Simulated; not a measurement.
# Al2O3 (R-3c): Al_i (8-fold void), q = +2, part 2 of 3

How does the lattice of Al2O3 (R-3c) respond to Al_i (8-fold void) at charge +2, and which states lie at the filling edge? The model is a cell of 80 host atoms with 1 Al put in.

Plane-wave PAW DFT, PBEsol; relaxation and single points of a defect supercell at fixed charge in a uniform background.

So far: Starting point; Relaxation, PBEsol.

## 3. Single point

Level of this step: plane-wave PAW DFT, PBEsol; single point of a charged defect supercell on the structure relaxed with PBEsol.

Defect states can disperse in a cell of this size, so the energy is taken again at a 2×2×2 shifted mesh, on the relaxed structure. This run also reports how far each state near the gap is spread, and the spin density at the nuclei.

The sampling is now a 2×2×2 shifted mesh.

The input, qp2_M1.point/input.yaml:

```yaml
crystal:
  checkpoint: "../qp2_M1.relax.run"
  host: checkpoint
total_charge: 2
basis:
  ecutwfc: 420
  xc_grid: 2
hamiltonian:
  xc: pbesol
kpoints:
  mp_grid: { grid: [2, 2, 2], shift: [0.5, 0.5, 0.5] }
magnetization:
  spin_polarized: true
  initial_magnetization: 1
  spin_locking: { lock_magnetization: hard }
scf:
  occupations: { method: fermi_dirac, width: 0.01 }
  max_iter: 60
output:
  forces: true
  eigenvalues: true
  charged_corrections:
    epsilon: [3.3, 3.3, 3.26]
    static_epsilon: [9.72, 9.72, 11.81]
    defect_position: [0.494839, 0.495925, 0.009237]
  eigenstates: { localisation: true }
  populations: true
  efg: {}
  band_densities: [{ bands: [v1, v1] }, { bands: [c1, c1] }]
  write_density: true
  write_potential: true
  volumetric_format: npy
  elf: true
checkpoint:
  read: "../qp2_M1.relax.run"
  write: "../qp2_M1.point.run"
  compress: false
  write_wavefunctions: false
  write_every: 100000
```

Started as:

```
$ dft run input.yaml --threads 4 --pin off --max-ram 6594MiB --backend cpu --events-out ev --progress --plain --runs-dir out
```

Numbers of over 12 decimals in the logs are rounded to 6 here.

The log of the run:

```text
[...]
crystal.checkpoint: the structure is that of <dir>, a `relax` run, at its step 7: its result, under pbesol at a charge of 2 e; 81 atoms read, 0 with a starting moment; crystal.structure_sha256 for this input is
[...]
Crystal: 81 atoms, lattice volume = 684.980 Å³
Basis set: ecut = 420 eV, 13367 PW (Γ), exchange–correlation on 144×144×144 points (8 copies of the dense FFT grid, shifted against one another)
Bands: 274, of which v1, the nominal top of the filled ones, is band 193 counted from 1 (192 counted from 0)
Symmetry: 1 space group operations
[...]
k-points: 4 of 8 (time reversal used)
[...]
Starting moments: Σ|m| = 1 μB on 81 of 81 sites; this step starts from the density that it was given
[...]
SCF iter   8: F=-44371.626114 eV  HF=-44371.626114 eV  |F-HF|=5.09e-10  |Δ(HF+E_count)|=  3.20e-10  Δρ=2.46e-7 (↑2.46e-7 ↓2.06e-7)  dr2=1.06e-9  dr2_m=1.70e-11  M=1.000 μB ∫|m|=1.010 μB  ethr=1.96e-12  ⟨swp⟩=6.6  Hψ=9328  notcnv=0
SCF 1 converged in 8 iterations: F = -44371.626114 eV  dr2 = 1.06e-9
[...]
SCF converged after 8 iterations
Stability checked in part: among states of this total moment the steps that led to this state did not find it unstable. No probe was made; neither looks for a lower state of another moment (fixed_total_moment; see scf.lower_state_search)
Magnetization: 1.0000 μB (193.0000 up, 192.0000 down)
Absolute magnetization: 1.0102 μB (∫|ρ↑−ρ↓|, with the PAW one-centre terms)
[...]
Per-site moments (μB) at R_I (Å): [(0.00472531, 0.746264), (0.00383679, 0.755560), (0.00258348, 0.759477), [... 78 left out ...]
Free energy (F): -44371.626114 eV
[...]
Internal energy: -44371.626114 eV  (E = F + TS)
E sigma→0 (E₀):  -44371.626114 eV
Fermi energy:    14.366358 (↑ 15.037832, ↓ 10.822645) eV
[...]
--- Forces (eV/Å), atoms counted from 1 ---
  atom   1  Al     0.00350672     0.06309999     0.02070775
  atom   2  Al    -0.00205834     0.04277657    -0.04043386
  [... 7 atoms left out ...]
  atom  10  O     -0.09009910    -0.07592115    -0.02677703
  [... 1 atom left out ...]
  atom  12  Al     0.00141210     0.00124386     0.00736394
  [... 15 atoms left out ...]
  atom  28  O     -0.11139853     0.03920037     0.02792235
  [... 7 atoms left out ...]
  atom  36  O     -0.02090982     0.11583722    -0.02703204
  [... 10 atoms left out ...]
  atom  47  O      0.02064965    -0.11610030     0.02666390
  [... 11 atoms left out ...]
  atom  59  O      0.11130602    -0.03995030    -0.02694521
  [... 3 atoms left out ...]
  atom  63  Al    -0.00007905    -0.00104743    -0.00444225
  [... 11 atoms left out ...]
  atom  75  O      0.09006041     0.07615188     0.02697775
  [... 5 atoms left out ...]
  atom  81  Al    -0.00109559     0.00030939    -0.00201125
  max |Σ_I F_I| component: 1.62e-7 eV/Å
--- PAW observables at the nuclei: V_zz in 10²¹ V/m², potentials from the cell's mean, atoms counted from 1 ---
  atom   1  Al V_zz =    -1.135277   η = 0.7277   by run symmetry: allowed
            electrostatic potential = -1231.757227 V   contact ρ = 10037.632296 e/Å³   contact ρ_s (e/Å³): all electrons +0.609121, valence +0.618554
  [... 16 lines on atoms farther from the defect left out ...]
  atom  10  O  V_zz =    -3.217005   η = 0.6694   by run symmetry: allowed
[...]
atom  12  Al V_zz =    +0.026050   η = 0.0445   by run symmetry: allowed
[...]
atom  28  O  V_zz =    -3.216344   η = 0.6700   by run symmetry: allowed
[...]
atom  36  O  V_zz =    -3.215942   η = 0.6697   by run symmetry: allowed
[...]
atom  47  O  V_zz =    -3.216627   η = 0.6691   by run symmetry: allowed
[...]
atom  59  O  V_zz =    -3.216674   η = 0.6696   by run symmetry: allowed
[...]
atom  63  Al V_zz =    +0.025411   η = 0.0761   by run symmetry: allowed
[...]
atom  75  O  V_zz =    -3.215409   η = 0.6696   by run symmetry: allowed
[...]
atom  81  Al V_zz =    -0.296010   η = 0.0055   by run symmetry: allowed
[...]
F Makov-Payne    = n/a  (the rows are of the electrons' constant alone; dft place-levels tells what screens the charge)
[...]
--- Band table (eV; the first three rows and the last of 8) ---
[...]
[... further k-points left out ...]
--- Löwdin populations: 81 sites ---
  site symbol       q [e]    m [muB]
     0     Al      1.7274     0.0205
     1     Al      1.7199     0.0171
  [... 7 atoms left out ...]
     9      O      6.7425     0.0153
  [... 1 atom left out ...]
    11     Al      1.7509     0.0221
  [... 15 atoms left out ...]
    27      O      6.7425     0.0152
  [... 7 atoms left out ...]
    35      O      6.7425     0.0152
  [... 10 atoms left out ...]
    46      O      6.7425     0.0153
  [... 11 atoms left out ...]
    58      O      6.7425     0.0153
  [... 3 atoms left out ...]
    62     Al      1.7509     0.0221
  [... 11 atoms left out ...]
    74      O      6.7425     0.0152
  [... 5 atoms left out ...]
    80     Al      1.7740     0.0143
  spilling = 0.008099 (of n_electrons = 385.000000)
--- Band densities, each state counted as filled ---
  window                                       electrons  max residual (eV)  cut levels
  bands: [v1, v1]                    1.000000 + 1.000000             2.3e-4           0
  bands: [c1, c1]                    1.000000 + 1.000000             3.1e-4           0
```

The job ended after 3 min (4 threads of Arm Neoverse V2, shared host; peak memory 4 GiB; 11 min of CPU time).

Under PBEsol at a 2×2×2 shifted mesh the largest force component on this structure is 0.12 eV/Å, so it isn't at rest in these settings.

From eigenstates.tsv, first k-point; energies on the run's zero. The participation number counts the atoms that a state is spread over, of 81; bands count from 0.

```
spin  band  energy (eV)  occupation  participation  largest share on  share
down   186        7.493        1.00           33.4                O5   0.07
down   187        7.493        1.00           33.4               O29   0.08
down   188        7.555        1.00           25.2               O76   0.11
down   189        7.555        1.00           25.2               O38   0.10
down   190        7.690        1.00           39.4               O55   0.05
down   191        7.690        1.00           39.4               O49   0.05
down   192       13.947        0.00           78.3               O10   0.02
down   193       15.411        0.00           77.6               O10   0.02
down   194       16.164        0.00           50.6              Al12   0.04
down   195       16.567        0.00           63.9              Al12   0.03
down   196       16.620        0.00           51.1               O75   0.05
  up   187        7.480        1.00           33.3               O29   0.08
  up   188        7.542        1.00           25.1               O76   0.11
  up   189        7.542        1.00           25.0               O38   0.10
  up   190        7.677        1.00           39.1               O55   0.05
  up   191        7.677        1.00           39.1               O49   0.05
  up   192       13.898        1.00           78.0               O10   0.02
  up   193       15.361        0.00           77.2               O10   0.02
  up   194       16.101        0.00           50.5              Al12   0.04
  up   195       16.523        0.00           64.1              Al12   0.03
  up   196       16.573        0.00           50.5               O75   0.05
  up   197       16.573        0.00           50.5               O59   0.05
```

Valence electrons by atom (Löwdin), nearest atoms first, with the excess over far atoms of the same element, which can also hold differences between inequivalent host sites (the log counts sites from 0):

```
atom  distance from the centre (Å)  electrons  excess
Al81                          0.07      1.774   0.050
 O10                          1.82      6.743  -0.032
 O47                          1.82      6.743  -0.032
 O28                          1.86      6.743  -0.032
 O59                          1.88      6.743  -0.032
 O36                          1.92      6.743  -0.032
 O75                          1.92      6.743  -0.032
Al63                          2.32      1.751   0.027
```

The atoms' spheres hold 0.46 of the 1 μB, none over 0.02 μB.

Contact couplings A = (2/3) μ0 ge μB gN μN ρs / (2S h), for each element's most abundant magnetic isotope:

```
atom  isotope  distance from the centre (Å)  contact spin density (e/Å³)  A (MHz)
Al81     27Al                          0.07                        0.751    129.7
Al12     27Al                          2.33                        0.725    125.2
Al63     27Al                          2.32                        0.725    125.2
Al24     27Al                          2.80                        0.609    105.2
 Al1     27Al                          2.77                        0.609    105.2
Al51     27Al                          2.89                        0.609    105.2
Al44     27Al                          2.82                        0.609    105.2
Al74     27Al                          2.92                        0.609    105.2
Al31     27Al                          2.88                        0.609    105.2
 O10      17O                          1.82                         1.17   -104.7
```

Spin density in the ac plane at fractional y = 0.496, through the centre, with atoms of O and Al within 0.45 Å of it.

Ten even steps from '0' (-0.01 × 1e-2 e/Å³) to '9' (2.16 × 1e-2 e/Å³), each cell a mean:
```
00000000111232100000000110000
00000231012333210003730011000
00000156101122111101661011000
00000013100111000010010001100
00000000000011000001000001100
00000000000000100000011110000
00000000000000011000000111000
00000001000000001100132000000
00000013200000000010068200000
00000002310000000000013300000
01100000000000000000000000000
01100000000000000000000000000
00000000000000000000000000111
00000110000000000000110000000
00000145100000000000132000000
00000025300110000000011000000
00001000000011000000000000000
00001110000000100000000000000
00010000010000011000000000000
00011000000000001100010000000
00011003520010001110046200000
00001103981001112221016510000
00001100241000123322100100000
00000010000011012210010000000
```
Columns run along a (10.3 Å), rows up along c (10.3 Å). Atoms in or near the plane, at fractional coordinates: O at (0.30, 0.12), O at (0.27, 0.62), O at (0.22, 0.37), O at (0.21, 0.88), O at (0.79, 0.12), O at (0.78, 0.63), O at (0.73, 0.38), O at (0.70, 0.88), Al at (0.50, 0.00).

ELF of down spins in the ac plane at fractional y = 0.496, through the centre, with atoms of O and Al within 0.45 Å of it. It is the smooth field of the valence electrons, not physical close to the nuclei.

Ten even steps from '_' (0.01) to '@' (0.84), each cell a mean:
```
____::##@@@@%%++::::----::..______++%%@@@@##==::::--::..__
..__..**@@@@%%@@##--__..----::____==%%@@%%@@@@**..____..::
==..__::%%@@**##@@%%....==****==....++%%%%%%@@@@==____==**
##==..__--%%@@%%@@@@==..--**##++--....==%%@@@@@@++....--##
++++::____::**%%%%**--....--++++--..____::++##**--......--
::::..____....::--::......::::::::..__......::::..__..::::
--....__::++**++::____..--++==::..__..==####++::____::==++
##==....++%%@@@@%%==____--**##**--..--##@@@@@@##--__..==##
%%##--..++@@@@##%%%%==__..==##%%++..::%%@@%%**%%##::__::++
==++::__::##@@%%##@@%%--__..--++==..__==%%@@##%%@@**..__..
__....____::++%%@@@@@@++..____....____..--**%%@@@@%%--____
____..--++==::::++%%%%++..________::++**==::--**%%##==____
____..++@@@@%%++::::--::..________::##@@@@##==::::::..____
..____==%%@@@@@@%%==____..::::____..**@@@@%%@@##::____..::
==::__..**@@####@@@@==__..++**--..__::%%@@##%%@@##..__--**
##++::__::##@@%%@@@@**....++##**--..__--%%@@%%@@%%--..--**
++++--..__::**%%%%##==....::==++==::____--**%%%%**::....--
::::::..____..::----..__..::..::::..____....::--::__......
--::..____--====::..____::====--......--****++::____..--==
##++::..::**%%@@##==..__::++####==....**@@@@@@%%==__..==##
%%##--..::##@@@@%%%%**::..==**####--..**@@@@**%%%%==__..++
==++::__..++@@@@##%%@@**....==++++--..::##@@####@@%%::__..
__..........==%%@@@@@@%%--____..::::....::++%%@@@@@@++..__
____..==**++::::++%%%%##--______..--++++==::--**%%%%++..__
```
Columns run along a (10.3 Å), rows up along c (10.3 Å). Atoms in or near the plane, at fractional coordinates: O at (0.30, 0.12), O at (0.27, 0.62), O at (0.22, 0.37), O at (0.21, 0.88), O at (0.79, 0.12), O at (0.78, 0.63), O at (0.73, 0.38), O at (0.70, 0.88), Al at (0.50, 0.00).

Electrostatic potential energy in the ac plane at fractional y = 0.496, through the centre, with atoms of O and Al within 0.45 Å of it. With pseudopotentials it is smooth inside the atoms' cores, unlike the true potential.

Ten even steps from '0' (-30 eV) to '9' (14 eV), each cell a mean:
```
99998678877765675576688765689
99996114765677555573026755567
89998200465557777786102775556
89999731376556888898633787556
89999987788767889999988999877
89999998999988899999998999998
88899988999999888999888999998
76678734799999876789524899998
75557710169999865567500289999
86555750028999975556730059999
98655686338999997555786469999
99887788877899999877788878999
99998778865678999998678765689
99998314765556899996115755567
89999400375555799998200575556
89999841178655789999731387556
89999987689877789999987799877
89999998999998889999998999998
88899998999999888889988999998
76678975789999876668734799998
75556850148888876556610169999
86555772005755677655740028999
98655687415655656776786348999
99887788878756765688888878999
```
Columns run along a (10.3 Å; values clipped at the 3rd and 97th percentile), rows up along c (10.3 Å). Atoms in or near the plane, at fractional coordinates: O at (0.30, 0.12), O at (0.27, 0.62), O at (0.22, 0.37), O at (0.21, 0.88), O at (0.79, 0.12), O at (0.78, 0.63), O at (0.73, 0.38), O at (0.70, 0.88), Al at (0.50, 0.00).

(Part 2 of 3 ends here.)

[Logs are printed without paths, hosts, clocks, repeated set-up lines and the standing remarks that a program may print on its own settings, such as how far it seeks lower states.]

[Hosts, paths, dates, database ids (printed as entryN), source tags and the programs' standing remarks are cut or masked in the printed files.]

[A defect's name tells the site on which it was built; relaxed atoms can leave that site.]

[For some hosts the program warned that the k-mesh of the response run may be too coarse for force constants and the static dielectric constant; such warnings are not shown here.]
